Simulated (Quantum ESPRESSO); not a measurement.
# Strain and the band edges of CdSe

Aim: how do the band edges of CdSe move and split under small strains? The cell was relaxed beforehand at this level; its volume lies 6.0 % under that of the starting entry.

Calculated with Quantum ESPRESSO 7.5; DFT LDA, scalar-relativistic, plane waves, GBRV ultrasoft pseudopotentials.

## (1) Starting point

The structure is cubic, space group F-43m (No. 216). Conventional cell: a = 6.015 Å, b = 6.015 Å, c = 6.015 Å, α = 90.00°, β = 90.00°, γ = 90.00°. Cd has 4 Se at 2.60 Å nearest. Nearest to Se lie 4 Cd at 2.60 Å. Farther neighbours and most contacts between anions are not listed.

## (2) Ground state

The self-consistent density of the unstrained cell, on which its band runs build.

Input file scf.in:

```
&CONTROL
  calculation = 'scf'
  prefix      = 'x'
  outdir      = './tmp'
  pseudo_dir  = './pseudo'
  tprnfor     = .true.
  tstress     = .true.
/
&SYSTEM
  ibrav       = 0
  nat         = 2
  ntyp        = 2
  ecutwfc     = 40.0
  ecutrho     = 240.0
  occupations = 'smearing'
  smearing    = 'gaussian'
  degauss     = 0.002
/
&ELECTRONS
  conv_thr         = 1.0d-12
  mixing_beta      = 0.7
  electron_maxstep = 100
/
ATOMIC_SPECIES
 Cd    112.4140  Cd.upf
 Se     78.9710  Se.upf
CELL_PARAMETERS angstrom
     0.000000000    3.007511480    3.007511480
     3.007511480    0.000000000    3.007511480
     3.007511480    3.007511480    0.000000000
ATOMIC_POSITIONS crystal
 Cd     0.000000000   0.000000000   0.000000000
 Se     0.750000000   0.750000000   0.750000000
K_POINTS automatic
 10 10 10 0 0 0
```

Started as:

```console
$ OMP_NUM_THREADS=1 mpirun -n 4 pw.x -nk 4 -in scf.in > scf.out
```

Log:

```text
Program PWSCF v.7.5

     This program is part of the open-source Quantum ESPRESSO suite
     for quantum simulation of materials; please cite
         "P. Giannozzi et al., J. Phys.:Condens. Matter 21 395502 (2009);
         "P. Giannozzi et al., J. Phys.:Condens. Matter 29 465901 (2017);
         "P. Giannozzi et al., J. Chem. Phys. 152 154105 (2020);
     in publications or presentations arising from this work. More details at

[...]
negative rho (up, down):  2.192E-02 0.000E+00
          total   stress  (Ry/bohr**3)                   (kbar)     P=       -1.40
  -0.00000951   0.00000000   0.00000000           -1.40        0.00        0.00
   0.00000000  -0.00000951   0.00000000            0.00       -1.40        0.00
   0.00000000   0.00000000  -0.00000951            0.00        0.00       -1.40

     Writing all to output data dir ./tmp/x.save/ :
     XML data file, charge density, pseudopotentials, collected wavefunctions

   JOB DONE.
[key lines of the parts left out:]
!    total energy              =    -157.78648377 Ry
the Fermi energy is     5.5542 ev
convergence has been achieved in  15 iterations
```

The job ended after 11 s (4 MPI ranks of Arm Neoverse V1, shared host; peak memory 0.08 GiB).

Numbers from this step:

| Quantity | Value |
| --- | --- |
| free energy | -2146.7945 eV |
| energy per atom | -1073.3972 eV |
| volume per atom | 27.20 Å³ |
| pressure | -0.1400 GPa |
| gap on the ground-state mesh | 0.3647 eV |

At this level the gap is 0.36 eV on the k-mesh of the self-consistent run, which can miss the band edges.

## (3) Effective masses

The curvature is taken from levels at small steps around each extremum, in 13 directions and at two step lengths.

Input file bands.in:

```
&CONTROL
  verbosity = 'high'
  calculation = 'bands'
  prefix      = 'x'
  outdir      = './tmp'
  pseudo_dir  = './pseudo'
/
&SYSTEM
  nbnd = 17
  ibrav       = 0
  nat         = 2
  ntyp        = 2
  ecutwfc     = 40.0
  ecutrho     = 240.0
  occupations = 'smearing'
  smearing    = 'gaussian'
  degauss     = 0.002
/
&ELECTRONS
  diago_full_acc = .true.
  diago_thr_init = 1.0d-9
  conv_thr         = 1.0d-12
  mixing_beta      = 0.7
  electron_maxstep = 100
/
ATOMIC_SPECIES
 Cd    112.4140  Cd.upf
 Se     78.9710  Se.upf
CELL_PARAMETERS angstrom
     0.000000000    3.007511480    3.007511480
     3.007511480    0.000000000    3.007511480
     3.007511480    3.007511480    0.000000000
ATOMIC_POSITIONS crystal
 Cd     0.000000000   0.000000000   0.000000000
 Se     0.750000000   0.750000000   0.750000000
K_POINTS crystal
 106
   0.000000000  0.000000000  0.000000000 1
   0.000000000  0.003829283  0.003829283 1
   0.003829283  0.000000000  0.003829283 1
   0.003829283  0.003829283  0.000000000 1
   0.002707712  0.002707712  0.005415423 1
  -0.002707712  0.002707712  0.000000000 1
   0.002707712  0.005415423  0.002707712 1
  -0.002707712  0.000000000  0.002707712 1
      [... 98 more points cut here ...]
```

Started as:

```console
$ OMP_NUM_THREADS=1 mpirun -n 4 pw.x -nk 4 -in bands.in > bands.out
```

Log:

```text
[banner, memory and clock lines left out]
Program PWSCF v.7.5

     Atomic positions and unit cell read from directory:
     ./tmp/x.save/

     Message from routine setup:
     using ibrav=0 with symmetry is DISCOURAGED, use correct ibrav instead

     G-vector sticks info

     bravais-lattice index     =            0
     lattice parameter (alat)  =       8.0375  a.u.
     unit-cell volume          =     367.1542 (a.u.)^3
     number of atoms/cell      =            2
     number of atomic types    =            2
     number of electrons       =        18.00
[...]
k = 0.0054-0.0000 0.0000 (  1499 PWs)   bands (ev):

    -7.4740  -2.6136  -2.6136  -2.6135  -2.1942  -2.1940   5.4209   5.4270
[...]
17.3523

          k =-0.0000 0.0054 0.0000 (  1499 PWs)   bands (ev):

[...]
17.3523

          k = 0.0000-0.0000 0.0054 (  1499 PWs)   bands (ev):

[...]
17.3523

     [... levels at further points cut ...]
          k = 0.0117-0.0117-0.0117 (  1522 PWs)   bands (ev):

    -7.4730  -2.6133  -2.6133  -2.6129  -2.1943  -2.1943   5.3457   5.4247
     5.4247   5.8696  11.1917  11.2028  11.2028  15.0268  16.6280  16.6280
    17.3305

     XML data file, pseudopotentials, collected wavefunctions
```

Elapsed: 18 s, on 4 MPI ranks; peak memory 0.09 GiB; 70 s of CPU time.

This step gave:

```
gap                             : 0.3646 eV
least direct gap at the extrema : 0.3646 eV
```

Principal masses from central differences at 0.008 and 0.03 1/Å; none where several bands meet, where no mass tensor could be fitted or where the gap at the point is too small for a parabola; 0.04 and 0.08 1/Å away from Γ, extrapolated to zero step, since the plane-wave count jumps with k. Band extrema:

| band | point | k1 | k2 | k3 | valleys in the zone | degeneracy | E - E_VBM (eV) | direct gap there (eV) | m1 (m_e) | m2 (m_e) | m3 (m_e) | DOS mass of one valley (m_e) | conductivity mass (m_e) | non-parabolicity (1/eV) |
| --- | --- | --- | --- | --- | --- | --- | --- | --- | --- | --- | --- | --- | --- | --- |
| conduction | Γ | 0 | 0 | 0 | 1 | 1 | 0.3646 | 0.3646 | 0.0367 | 0.0367 | 0.0367 | 0.0367 | 0.0367 | 2.5 |
| valence | Γ | 0 | 0 | 0 | 1 | 3 | 0 | 0.3646 | - | - | - | - | - | - |

The refined gap is 0.365 eV, within a few meV of the value on the ground-state mesh. The valence top is threefold here, which spin–orbit coupling would split.

## (4) Ground state of the strained cell: uniform, +1 %

Uniform scaling of the cell gives the volume potentials and the stiffness against it.

The cell differs from the one that the last finished run ended in (a 4.253 → 4.296 Å, b 4.253 → 4.296 Å, c 4.253 → 4.296 Å).

Changes to scf.in since step 2:

```diff
@@ -19,3 +19,3 @@
 &ELECTRONS
-  conv_thr         = 1.0d-12
+  conv_thr         = 1.0d-10
   mixing_beta      = 0.7
@@ -27,5 +27,5 @@
 CELL_PARAMETERS angstrom
-     0.000000000    3.007511480    3.007511480
-     3.007511480    0.000000000    3.007511480
-     3.007511480    3.007511480    0.000000000
+     0.000000000    3.037586595    3.037586595
+     3.037586595    0.000000000    3.037586595
+     3.037586595    3.037586595    0.000000000
 ATOMIC_POSITIONS crystal
@@ -34,2 +34,2 @@
 K_POINTS automatic
- 10 10 10 0 0 0
+ 8 8 8 0 0 0
```

Started as:

```console
$ OMP_NUM_THREADS=1 mpirun -n 4 pw.x -nk 4 -in scf.in > scf.out
```

Log:

```text
[banner, memory and clock lines left out]
Program PWSCF v.7.5

     Message from routine setup:
     using ibrav=0 with symmetry is DISCOURAGED, use correct ibrav instead

     G-vector sticks info

     bravais-lattice index     =            0
     lattice parameter (alat)  =       8.1179  a.u.
     unit-cell volume          =     378.2793 (a.u.)^3
     number of atoms/cell      =            2
     number of atomic types    =            2
[...]
Computing stress (Cartesian axis) and pressure

     negative rho (up, down):  2.099E-02 0.000E+00
          total   stress  (Ry/bohr**3)                   (kbar)     P=      -17.52
  -0.00011911  -0.00000000   0.00000000          -17.52       -0.00        0.00
  -0.00000000  -0.00011911   0.00000000           -0.00      -17.52        0.00
   0.00000000   0.00000000  -0.00011911            0.00        0.00      -17.52

     XML data file, charge density, pseudopotentials, collected wavefunctions
[key lines of the parts left out:]
!    total energy              =    -157.78586327 Ry
the Fermi energy is     5.2444 ev
convergence has been achieved in  11 iterations
```

Wall time 6.8 s (4 MPI ranks); peak memory 0.31 GiB; 27 s of CPU time.

The run ends at a pressure of -1.75 GPa.

## (5) Strained cell: uniform, +1 %

The levels at the band extrema in this cell.

Input file bands.in:

```
&CONTROL
  verbosity = 'high'
  calculation = 'bands'
  prefix      = 'x'
  outdir      = './tmp'
  pseudo_dir  = './pseudo'
/
&SYSTEM
  nbnd = 17
  ibrav       = 0
  nat         = 2
  ntyp        = 2
  ecutwfc     = 40.0
  ecutrho     = 240.0
  occupations = 'smearing'
  smearing    = 'gaussian'
  degauss     = 0.002
/
&ELECTRONS
  diago_full_acc = .true.
  diago_thr_init = 1.0d-9
  conv_thr         = 1.0d-10
  mixing_beta      = 0.7
  electron_maxstep = 100
/
ATOMIC_SPECIES
 Cd    112.4140  Cd.upf
 Se     78.9710  Se.upf
CELL_PARAMETERS angstrom
     0.000000000    3.037586595    3.037586595
     3.037586595    0.000000000    3.037586595
     3.037586595    3.037586595    0.000000000
ATOMIC_POSITIONS crystal
 Cd     0.000000000   0.000000000   0.000000000
 Se     0.750000000   0.750000000   0.750000000
K_POINTS crystal
 2
   0.000000000  0.000000000  0.000000000 1
   0.000000000  0.000000000  0.000000000 1
```

Started as:

```console
$ OMP_NUM_THREADS=1 mpirun -n 4 pw.x -nk 4 -in bands.in > bands.out
```

Log:

```text
[banner, memory and clock lines left out]
Program PWSCF v.7.5

     Atomic positions and unit cell read from directory:
     ./tmp/x.save/

     Message from routine setup:
     using ibrav=0 with symmetry is DISCOURAGED, use correct ibrav instead

     Message from routine divide_et_impera:
     suboptimal parallelization: some nodes have no k-points

     G-vector sticks info

     bravais-lattice index     =            0
     lattice parameter (alat)  =       8.1179  a.u.
     unit-cell volume          =     378.2793 (a.u.)^3
     number of atoms/cell      =            2
[...]
Davidson diagonalization with overlap

     Computing kpt #:     1  of     1 on this pool

     ethr =  1.00E-09,  avg # of iterations = 35.0

     End of band structure calculation

          k = 0.0000 0.0000 0.0000 (  1639 PWs)   bands (ev):

    -7.6752  -2.8786  -2.8786  -2.8786  -2.4929  -2.4929   5.0498   5.0498
     5.0498   5.3564  10.8231  10.8231  10.8231  14.5088  16.2288  16.2288
    16.9189

          k = 0.0000 0.0000 0.0000 (  1639 PWs)   bands (ev):

    -7.6752  -2.8786  -2.8786  -2.8786  -2.4929  -2.4929   5.0498   5.0498
     5.0498   5.3564  10.8231  10.8231  10.8231  14.5088  16.2288  16.2288
    16.9189

     XML data file, pseudopotentials, collected wavefunctions
```

Run time: 1.5 s. Hardware: 4 MPI ranks; peak memory 0.31 GiB.

From the highest filled level of the list; bands 1 to 9 are filled. Levels at the listed points:

| k1 | k2 | k3 | band 7 (eV) | band 8 (eV) | band 9 (eV) | band 10 (eV) | band 11 (eV) | band 12 (eV) |
| --- | --- | --- | --- | --- | --- | --- | --- | --- |
| 0 | 0 | 0 | 0 | 0 | 0 | 0.3066 | 5.773 | 5.773 |
| 0 | 0 | 0 | 0 | 0 | 0 | 0.3066 | 5.773 | 5.773 |

## (6) Ground state of the strained cell: uniform, -1 %

The opposite sign, so that central differences cancel the even orders.

The cell differs from the one that the last finished run ended in (a 4.296 → 4.211 Å, b 4.296 → 4.211 Å, c 4.296 → 4.211 Å).

Changes to scf.in since step 4:

```diff
@@ -27,5 +27,5 @@
 CELL_PARAMETERS angstrom
-     0.000000000    3.037586595    3.037586595
-     3.037586595    0.000000000    3.037586595
-     3.037586595    3.037586595    0.000000000
+     0.000000000    2.977436365    2.977436365
+     2.977436365    0.000000000    2.977436365
+     2.977436365    2.977436365    0.000000000
 ATOMIC_POSITIONS crystal
```

Started as:

```console
$ OMP_NUM_THREADS=1 mpirun -n 4 pw.x -nk 4 -in scf.in > scf.out
```

Log:

```text
[banner, memory and clock lines left out]
Program PWSCF v.7.5

     Message from routine setup:
     using ibrav=0 with symmetry is DISCOURAGED, use correct ibrav instead

     G-vector sticks info

     bravais-lattice index     =            0
     lattice parameter (alat)  =       7.9571  a.u.
     unit-cell volume          =     356.2493 (a.u.)^3
     number of atoms/cell      =            2
     number of atomic types    =            2
[...]
Computing stress (Cartesian axis) and pressure

     negative rho (up, down):  2.173E-02 0.000E+00
          total   stress  (Ry/bohr**3)                   (kbar)     P=       17.44
   0.00011858   0.00000000   0.00000000           17.44        0.00        0.00
   0.00000000   0.00011858   0.00000000            0.00       17.44        0.00
   0.00000000   0.00000000   0.00011858            0.00        0.00       17.44

     XML data file, charge density, pseudopotentials, collected wavefunctions
[key lines of the parts left out:]
!    total energy              =    -157.78566609 Ry
the Fermi energy is     5.9707 ev
convergence has been achieved in  11 iterations
```

Run time: 6.7 s. Hardware: 4 MPI ranks; peak memory 0.31 GiB.

The run ends at a pressure of 1.74 GPa.

## (7) Strained cell: uniform, -1 %

Changes to bands.in since step 5:

```diff
@@ -29,5 +29,5 @@
 CELL_PARAMETERS angstrom
-     0.000000000    3.037586595    3.037586595
-     3.037586595    0.000000000    3.037586595
-     3.037586595    3.037586595    0.000000000
+     0.000000000    2.977436365    2.977436365
+     2.977436365    0.000000000    2.977436365
+     2.977436365    2.977436365    0.000000000
 ATOMIC_POSITIONS crystal
```

Started as:

```console
$ OMP_NUM_THREADS=1 mpirun -n 4 pw.x -nk 4 -in bands.in > bands.out
```

Log:

```text
[banner, memory and clock lines left out]
Program PWSCF v.7.5

     Atomic positions and unit cell read from directory:
     ./tmp/x.save/

     Message from routine setup:
     using ibrav=0 with symmetry is DISCOURAGED, use correct ibrav instead

     Message from routine divide_et_impera:
     suboptimal parallelization: some nodes have no k-points

     G-vector sticks info

     bravais-lattice index     =            0
     lattice parameter (alat)  =       7.9571  a.u.
     unit-cell volume          =     356.2493 (a.u.)^3
     number of atoms/cell      =            2
[...]
Davidson diagonalization with overlap

     Computing kpt #:     1  of     1 on this pool

     ethr =  1.00E-09,  avg # of iterations = 37.0

     End of band structure calculation

          k = 0.0000 0.0000 0.0000 (  1471 PWs)   bands (ev):

    -7.2649  -2.3428  -2.3428  -2.3428  -1.8875  -1.8875   5.8250   5.8250
     5.8250   6.2467  11.5885  11.5885  11.5885  15.5250  17.1495  17.1495
    17.7999

          k = 0.0000 0.0000 0.0000 (  1471 PWs)   bands (ev):

    -7.2649  -2.3428  -2.3428  -2.3428  -1.8875  -1.8875   5.8250   5.8250
     5.8250   6.2467  11.5885  11.5885  11.5885  15.5250  17.1495  17.1495
    17.7999

     XML data file, pseudopotentials, collected wavefunctions
```

Elapsed: 1.5 s, on 4 MPI ranks; peak memory 0.31 GiB.

From the highest filled level of the list; bands 1 to 9 are filled. Levels at the listed points:

| k1 | k2 | k3 | band 7 (eV) | band 8 (eV) | band 9 (eV) | band 10 (eV) | band 11 (eV) | band 12 (eV) |
| --- | --- | --- | --- | --- | --- | --- | --- | --- |
| 0 | 0 | 0 | 0 | 0 | 0 | 0.4217 | 5.763 | 5.763 |
| 0 | 0 | 0 | 0 | 0 | 0 | 0.4217 | 5.763 | 5.763 |

## (8) Ground state of the strained cell: along z, +1 %

A stretch along z lowers the symmetry: it can split degenerate edges and shift valleys on the z axis against those on x and y.

The cell differs from the one that the last finished run ended in (a 4.211 → 4.275 Å, b 4.211 → 4.275 Å, c 4.211 → 4.253 Å, γ 60.0 → 59.7°).

Changes to scf.in since step 6:

```diff
@@ -27,5 +27,5 @@
 CELL_PARAMETERS angstrom
-     0.000000000    2.977436365    2.977436365
-     2.977436365    0.000000000    2.977436365
-     2.977436365    2.977436365    0.000000000
+     0.000000000    3.007511480    3.037586595
+     3.007511480    0.000000000    3.037586595
+     3.007511480    3.007511480    0.000000000
 ATOMIC_POSITIONS crystal
```

Started as:

```console
$ OMP_NUM_THREADS=1 mpirun -n 4 pw.x -nk 4 -in scf.in > scf.out
```

Log:

```text
[banner, memory and clock lines left out]
Program PWSCF v.7.5

     Message from routine setup:
     using ibrav=0 with symmetry is DISCOURAGED, use correct ibrav instead

     G-vector sticks info

     bravais-lattice index     =            0
     lattice parameter (alat)  =       8.0778  a.u.
     unit-cell volume          =     370.8257 (a.u.)^3
     number of atoms/cell      =            2
     number of atomic types    =            2
[...]
Computing stress (Cartesian axis) and pressure

     negative rho (up, down):  2.198E-02 0.000E+00
          total   stress  (Ry/bohr**3)                   (kbar)     P=       -7.02
  -0.00004332   0.00000000  -0.00000000           -6.37        0.00       -0.00
  -0.00000000  -0.00004332   0.00000000           -0.00       -6.37        0.00
  -0.00000000  -0.00000000  -0.00005650           -0.00       -0.00       -8.31

     XML data file, charge density, pseudopotentials, collected wavefunctions
[key lines of the parts left out:]
!    total energy              =    -157.78635654 Ry
the Fermi energy is     5.4244 ev
convergence has been achieved in  11 iterations
```

The job ended after 11 s (4 MPI ranks; peak memory 0.31 GiB).

The run ends at a pressure of -0.70 GPa.

## (9) Strained cell: along z, +1 %

Changes to bands.in since step 7:

```diff
@@ -29,5 +29,5 @@
 CELL_PARAMETERS angstrom
-     0.000000000    2.977436365    2.977436365
-     2.977436365    0.000000000    2.977436365
-     2.977436365    2.977436365    0.000000000
+     0.000000000    3.007511480    3.037586595
+     3.007511480    0.000000000    3.037586595
+     3.007511480    3.007511480    0.000000000
 ATOMIC_POSITIONS crystal
```

Started as:

```console
$ OMP_NUM_THREADS=1 mpirun -n 4 pw.x -nk 4 -in bands.in > bands.out
```

Log:

```text
[banner, memory and clock lines left out]
Program PWSCF v.7.5

     Atomic positions and unit cell read from directory:
     ./tmp/x.save/

     Message from routine setup:
     using ibrav=0 with symmetry is DISCOURAGED, use correct ibrav instead

     Message from routine divide_et_impera:
     suboptimal parallelization: some nodes have no k-points

     G-vector sticks info

     bravais-lattice index     =            0
     lattice parameter (alat)  =       8.0778  a.u.
     unit-cell volume          =     370.8257 (a.u.)^3
     number of atoms/cell      =            2
[...]
Davidson diagonalization with overlap

     Computing kpt #:     1  of     1 on this pool

     ethr =  1.00E-09,  avg # of iterations = 56.0

     End of band structure calculation

          k = 0.0000 0.0000 0.0000 (  1583 PWs)   bands (ev):

    -7.5408  -2.7051  -2.7010  -2.7010  -2.2964  -2.2926   5.2779   5.3115
     5.3115   5.6451  11.0721  11.0721  11.0744  14.8396  16.4462  16.6060
    17.0814

          k = 0.0000 0.0000 0.0000 (  1583 PWs)   bands (ev):

    -7.5408  -2.7051  -2.7010  -2.7010  -2.2964  -2.2926   5.2779   5.3115
     5.3115   5.6451  11.0721  11.0721  11.0744  14.8396  16.4462  16.6060
    17.0814

     XML data file, pseudopotentials, collected wavefunctions
```

The job ended after 1.6 s (4 MPI ranks; peak memory 0.31 GiB).

From the highest filled level of the list; bands 1 to 9 are filled. Levels at the listed points:

| k1 | k2 | k3 | band 7 (eV) | band 8 (eV) | band 9 (eV) | band 10 (eV) | band 11 (eV) | band 12 (eV) |
| --- | --- | --- | --- | --- | --- | --- | --- | --- |
| 0 | 0 | 0 | -0.0336 | 0 | 0 | 0.3336 | 5.761 | 5.761 |
| 0 | 0 | 0 | -0.0336 | 0 | 0 | 0.3336 | 5.761 | 5.761 |

(Part 1 of 2 ends here.)

[Launcher and loader lines and one remark on files are left out of these logs.]

[Logs are printed without paths, hosts, clocks, repeated set-up lines and the standing remarks that a program may print on its own settings, such as how far it seeks lower states.]

[Hosts, paths, dates, database ids (printed as entryN), source tags and the programs' standing remarks are cut or masked in the printed files.]
